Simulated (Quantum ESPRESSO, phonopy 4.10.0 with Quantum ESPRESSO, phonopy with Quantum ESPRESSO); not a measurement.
# GdAl (Pm-3m): linear response and finite displacements, part 4 of 4

Aim: phonons of GdAl (Pm-3m) by perturbation theory and by displaced supercells.

Quantum ESPRESSO 7.5; DFT PBEsol, scalar-relativistic, plane waves, PseudoDojo norm-conserving, 4f in core pseudopotentials.

So far. Step 8 (Density of states): At 300 K the heat capacity has reached 94 % of the Dulong-Petit value. Step 9 (Modes with the sum rule): The rule moves no optical mode by more than 0.1 cm⁻¹. The relaxed cell has a = 3.582 Å (conventional setting).

### Step 14. From forces to phonons

Forces over shifts give the constants, and symmetry fills in the rest; only wavevectors that fit the supercell are exact.

This step: DFT PBEsol, scalar-relativistic, plane waves, PseudoDojo norm-conserving, 4f in core pseudopotentials (phonopy 4.10.0 with Quantum ESPRESSO 7.5).

File phonons.py:

```python
import numpy as np
from ase.io import read
from phonopy import Phonopy
from phonopy.structure.atoms import PhonopyAtoms

cell = PhonopyAtoms(symbols=['Gd', 'Al'],
                    cell=[[3.58172964, 0.0, 0.0], [0.0, 3.58172964, 0.0], [0.0, 0.0, 3.58172964]],
                    scaled_positions=[[0.0, 0.0, 0.0], [0.5, 0.5, 0.5]])
ph = Phonopy(cell, supercell_matrix=np.diag([2, 2, 2]), primitive_matrix=np.eye(3))
ph.generate_displacements(distance=0.02)
n = len(ph.supercells_with_displacements)
print('displaced supercells:', n, 'of', len(ph.supercell), 'atoms')
forces = np.array([read(f'disp-{i + 1:03d}.out', format='espresso-out').get_forces() for i in range(n)])
ph.forces = forces - forces.mean(axis=1, keepdims=True)
ph.produce_force_constants()
ph.symmetrize_force_constants()
ph.run_mesh([2, 2, 2], is_gamma_center=True)
m = ph.get_mesh_dict()
for q, w, f in zip(m['qpoints'], m['weights'], m['frequencies']):
    print('q', np.round(q, 4), 'weight', w, 'THz', np.round(f, 3))
ph.run_mesh([15, 15, 15], is_gamma_center=True)
ph.run_thermal_properties(temperatures=[100, 300, 600, 900], cutoff_frequency=0.05)
for t, F, S, C in zip(*ph.thermal_properties.thermal_properties):
    print(f'T {t:.0f} K  F {F:.3f} kJ/mol  S {S:.3f} J/K/mol  Cv {C:.3f} J/K/mol')
```

On the command line:

```bash
> python phonons.py
```

Output:

```text
<dir> DeprecationWarning: get_mesh_dict() is deprecated. Use the mesh property to access the Mesh result object; its qpoints, weights, frequencies, eigenvectors, and group_velocities attributes replace the dict keys.
  m = ph.get_mesh_dict()
displaced supercells: 2 of 16 atoms
q [0. 0. 0.] weight 1 THz [-0.    -0.    -0.     6.679  6.679  6.679]
q [-0.5  0.   0. ] weight 3 THz [2.609 2.609 3.898 6.622 6.622 6.761]
q [-0.5 -0.5  0. ] weight 3 THz [0.817 0.817 2.077 7.13  7.774 7.774]
q [-0.5 -0.5 -0.5] weight 1 THz [3.781 3.781 3.781 7.712 7.712 7.712]
T 100 K  F 4.485 kJ/mol  S 28.541 J/K/mol  Cv 32.490 J/K/mol
T 300 K  F -6.327 kJ/mol  S 73.956 J/K/mol  Cv 47.009 J/K/mol
T 600 K  F -34.076 kJ/mol  S 107.430 J/K/mol  Cv 49.130 J/K/mol
T 900 K  F -69.505 kJ/mol  S 127.445 J/K/mol  Cv 49.543 J/K/mol
```

Read from the output:

```yaml
debye_temperature_second_moment: 332 K
lowest_frequency_on_the_path: 0 cm⁻¹
lowest_mode_on_the_q_mesh_acoustic_ones_at_the_zone_centre_apart: 27.26 cm⁻¹
zero_point_energy_per_atom: 29.44 meV
heat_capacity_at_300_k: 23.51 J/(mol atoms K)
vibrational_entropy_at_300_k: 36.99 J/(mol atoms K)
```

No LO-TO term; unit eigenvectors of the mass-weighted matrix. The modes at Γ (shares of kinetic energy by element, %):

```csv
mode,frequency (cm⁻¹),symmetry,Gd %,Al %
1,0.0,T1u,85,15
2,0.0,T1u,85,15
3,0.0,T1u,85,15
4,222.8,T1u,15,85
5,222.8,T1u,15,85
6,222.8,T1u,15,85
```

Frequencies (cm⁻¹) at each irreducible wavevector; negative means imaginary. Frequencies by wavevector:

| q (fractions) | star | mode 1 | mode 2 | mode 3 | mode 4 | mode 5 | mode 6 |
| --- | --- | --- | --- | --- | --- | --- | --- |
| 0 0 0 | 1 | 0 | 0 | 0 | 222.8 | 222.8 | 222.8 |
| -0.5 0 0 | 3 | 87.03 | 87.03 | 130 | 220.9 | 220.9 | 225.5 |
| -0.5 -0.5 0 | 3 | 27.26 | 27.26 | 69.27 | 237.8 | 259.3 | 259.3 |
| -0.5 -0.5 -0.5 | 1 | 126.1 | 126.1 | 126.1 | 257.2 | 257.2 | 257.2 |

Phonopy, no LO-TO term. The phonon branches at the labelled points (cm⁻¹):

```csv
point,branch 1,branch 2,branch 3,branch 4,branch 5,branch 6
Γ,0,0,0,223,223,223
halfway,61,61,90,222,222,225
X,87,87,130,221,221,226
halfway,60,79,86,230,244,244
M,27,27,69,238,259,259
halfway,31,71,107,222,226,244
Γ,0,0,0,223,223,223
halfway,77,77,86,237,240,240
R,126,126,126,257,257,257
halfway,58,90,106,236,250,253
X,87,87,130,221,221,226
jump to R,126,126,126,257,257,257
halfway,91,91,102,248,258,258
M,27,27,69,238,259,259
```

The phonon branches as a text plot (rows in cm⁻¹):

```
    254 |            *******              ************    *******
    243 |          **     ****          ***       ** **      ****
    232 |        ************ **     ****           ****
    221 |**********          ******** **               ***
    211 |                     *      *
    200 |
    189 |
    178 |
    167 |
    157 |
    146 |
    135 |       *                                        *
    124 |     ** *                          ******      * **
    113 |         *                        ***  ****   *   **
    103 |    *              **        *   *      ** ***     **
     92 |   *   *  *       *  *      * * * *      ********   **
     81 |     ** ****                   ***            **
     70 |    *     *********** *    *              *          ***
     59 |  **        *        *        *            * *
     49 |           **   *     **     *              *
     38 | **          * *          * *                         *
     27 | *            ******** **  *                           *
     16 |*                     *** *
      5 |                        **
         Γ      X      M          Γ            R        X|R     M
```

The phonon density of states has structure finer than the step of the table below, so its rows give means over 5 cm⁻¹, whole bins alone (the curve runs from -10 to 277 cm⁻¹). Peaks (cm⁻¹: height): Al 224.7: 0.0756, 255.3: 0.0670; Gd 53.2: 0.0357, 76.6: 0.0496, 100.1: 0.0457, 255.3: 0.012.

Phonopy on the run's constants, 15x15x15 mesh, Gaussian sigma 2.1 cm-1. Table of phonon density of states by wavenumber; means over each step; values in 1/cm⁻¹/cell:

```csv
wavenumber (cm⁻¹),Al,Gd
-5,2.7e-6,2.0e-5
0,1.7e-5,1.1e-4
5,1.0e-5,6.0e-5
10,7.3e-5,4.1e-4
15,8.9e-5,5.1e-4
20,2.7e-4,0.00158
25,7.4e-4,0.00389
30,0.00132,0.00578
35,0.00253,0.0111
40,0.00366,0.0161
45,0.00340,0.0166
50,0.00488,0.0260
55,0.00559,0.0326
60,0.00388,0.0245
65,0.00365,0.0262
70,0.00339,0.0337
75,0.00368,0.0469
80,0.00354,0.0454
85,0.00338,0.0421
90,0.00315,0.0370
95,0.00330,0.0424
100,0.00265,0.0430
105,0.00157,0.0332
110,0.00104,0.0244
115,6.1e-4,0.0149
120,2.4e-4,0.00936
125,9.6e-5,0.00462
130,9.3e-6,6.8e-4
135,0,2.4e-5
140,0,0
145,0,0
150,0,0
155,0,0
160,0,0
165,0,0
170,0,0
175,0,0
180,0,0
185,0,0
190,0,0
195,0,0
200,0,0
205,9.0e-7,0
210,7.7e-4,1.4e-5
215,0.0141,3.3e-4
220,0.0439,0.00174
225,0.0721,0.00378
230,0.0740,0.00441
235,0.0704,0.00532
240,0.0615,0.00659
245,0.0561,0.00821
250,0.0580,0.0100
255,0.0631,0.0113
260,0.0290,0.00502
265,9.3e-4,1.6e-4
270,1.0e-6,0
```

Harmonic thermodynamic functions per atom, summed over the density of states scaled to three modes an atom; melting is ignored. Thermodynamic functions:

| T (K) | F_vib (meV/atom) | S (J/mol-atom/K) | C_V (J/mol-atom/K) |
| --- | --- | --- | --- |
| 0 | 29.44 | 0 | 0 |
| 50 | 28.44 | 5.634 | 8.94 |
| 100 | 23.25 | 14.28 | 16.24 |
| 200 | 1 | 27.74 | 21.93 |
| 300 | -32.81 | 36.99 | 23.51 |
| 400 | -74.85 | 43.85 | 24.11 |
| 500 | -123.2 | 49.26 | 24.41 |
| 600 | -176.6 | 53.73 | 24.57 |
| 700 | -234.3 | 57.52 | 24.67 |
| 800 | -295.7 | 60.82 | 24.73 |
| 900 | -360.3 | 63.74 | 24.78 |
| 1000 | -427.7 | 66.35 | 24.81 |

The path and the densities of states were interpolated afterwards from the same force constants.

### Step 15. The two compared: QE ph.x and QE displaced cells

Numbers from this step:

```yaml
root_mean_square_difference: 0.1 cm⁻¹
largest_difference: 0.25 cm⁻¹
root_mean_square_difference_on_the_path: 0.1 cm⁻¹
largest_difference_on_the_path: 0.3 cm⁻¹
```

The 12 of 21 modes that differ most. Frequencies side by side:

| q (reciprocal lattice) | mode | QE ph.x (cm⁻¹) | QE displaced cells (cm⁻¹) |
| --- | --- | --- | --- |
| 0 0 -0.5 | 1 | 86.9 | 87.03 |
| 0 0 -0.5 | 2 | 86.9 | 87.03 |
| 0 0 -0.5 | 3 | 130.1 | 130 |
| 0 0 -0.5 | 6 | 225.5 | 225.5 |
| 0 -0.5 -0.5 | 1 | 27.01 | 27.26 |
| 0 -0.5 -0.5 | 2 | 27.01 | 27.26 |
| 0 -0.5 -0.5 | 3 | 69.13 | 69.27 |
| 0 -0.5 -0.5 | 5 | 259.3 | 259.3 |
| 0 -0.5 -0.5 | 6 | 259.3 | 259.3 |
| -0.5 -0.5 -0.5 | 1 | 126 | 126.1 |
| -0.5 -0.5 -0.5 | 2 | 126 | 126.1 |
| -0.5 -0.5 -0.5 | 3 | 126 | 126.1 |

The two runs side by side. Further quantities:

| quantity | QE ph.x | QE displaced cells |
| --- | --- | --- |
| CPU time (s, shared host) | 710 | 1100 |

The interpolated bands of the two lie on top of each other.

At the solved wavevectors the largest difference (acoustic modes at Γ apart) is 0.10 % of the highest mode.

### Step 16. Outcome

| Property | Result |
| --- | --- |
| space group after relaxation | Pm-3m |
| volume per atom | 23.0 Å³ |
| highest optical zone-centre mode (no LO-TO term) | 222.8 cm⁻¹ |
| q mesh | 2×2×2 |
| lowest mode on the q mesh (acoustic ones at the zone centre apart) | 27.0 cm⁻¹ |
| zero-point energy per atom | 29.3 meV |
| heat capacity at 300 K | 23.5 J/(mol atoms K) |
| vibrational entropy at 300 K | 37.1 J/(mol atoms K) |
| imaginary modes on the q mesh | none |

In words: QE ph.x and QE displaced cells agree to 0.25 cm⁻¹ (0.10 % of the highest mode compared) on all solved modes but the acoustic ones at Γ, without the LO-TO term. GdAl (Pm-3m) is dynamically stable on the 2×2×2 mesh; its spectrum reaches 259 cm⁻¹. At the PBEsol level the optical modes of GdAl (Pm-3m) at the zone centre lie at 223 cm⁻¹. These are harmonic frequencies at zero temperature: anharmonic shifts and linewidths and thermal expansion are left out. Spin-orbit coupling is left out, which can matter for the heavy elements here. In a metal the frequencies hang on the k mesh and the smearing, most of all near Kohn anomalies. The 4f electrons are frozen in the core as for a trivalent ion, in files made for PBE, so their moments and any magnetic order are left out. The relaxation ran at 44 Ry, under the 52 Ry recommended for these files; the stress of so short a basis can leave the cell about one per cent too small. The q mesh stands for a supercell only 7.2 Å across, so branches between the solved wavevectors are rough. The structure comes from a database and need not be the phase that is stable at ambient conditions.

Wall times in the study that this comes from, which may hold more runs than are used here (PBEsol, GdAl, cutoff 44 Ry), on shared hosts:

| program | run | atoms | k-mesh | q-mesh | supercell | hardware | runs | wall time |
| --- | --- | --- | --- | --- | --- | --- | --- | --- |
| Quantum ESPRESSO's pw.x | SCF | 2 | 6×6×6 | – | – | 4 MPI ranks of Arm Neoverse V2 | 1 | 1.9 s |
| Quantum ESPRESSO's pw.x | cell relaxation | 2 | 8×8×8 | – | – | 4 MPI ranks of Arm Neoverse V2 | 1 | 15 s |
| Quantum ESPRESSO's pw.x | SCF | 2 | 8×8×8 | – | – | 4 MPI ranks of Arm Neoverse V2 | 1 | 3.4 s |
| Quantum ESPRESSO's ph.x | phonons by linear response | 2 | 8×8×8 | 2×2×2 | – | 4 MPI ranks of Arm Neoverse V2 | 1 | 2.9 min |
| Quantum ESPRESSO's q2r.x | real-space force constants | 2 | 8×8×8 | 2×2×2 | – | 1 thread of Arm Neoverse V2 | 1 | 0.47 s |
| Quantum ESPRESSO's matdyn.x | phonon dispersion | 2 | 8×8×8 | 2×2×2 | – | 1 thread of Arm Neoverse V2 | 2 | 0.47 s each |
| Quantum ESPRESSO's matdyn.x | phonon density of states | 2 | 8×8×8 | 2×2×2 | – | 1 thread of Arm Neoverse V2 | 1 | 1.6 s |
| Quantum ESPRESSO's dynmat.x | zone-centre modes, IR and Raman | 2 | 8×8×8 | – | – | 1 thread of Arm Neoverse V2 | 1 | 0.47 s |
| Quantum ESPRESSO's pw.x | SCF | 16 in the unit cell | 4×4×4 | – | 2×2×2 | 1 thread of Arm Neoverse V2 | 2 | 9.1 to 9.2 min each |

Each time is that of one step. Some steps read the files of earlier runs, which need not all be listed here.

[Host names and launcher messages were left out of these logs when they were recorded.]

[Logs are printed without paths, hosts, clocks, repeated set-up lines and the standing remarks that a program may print on its own settings, such as how far it seeks lower states.]

[Hosts, paths, dates, database ids (printed as entryN), source tags and the programs' standing remarks are cut or masked in the printed files.]
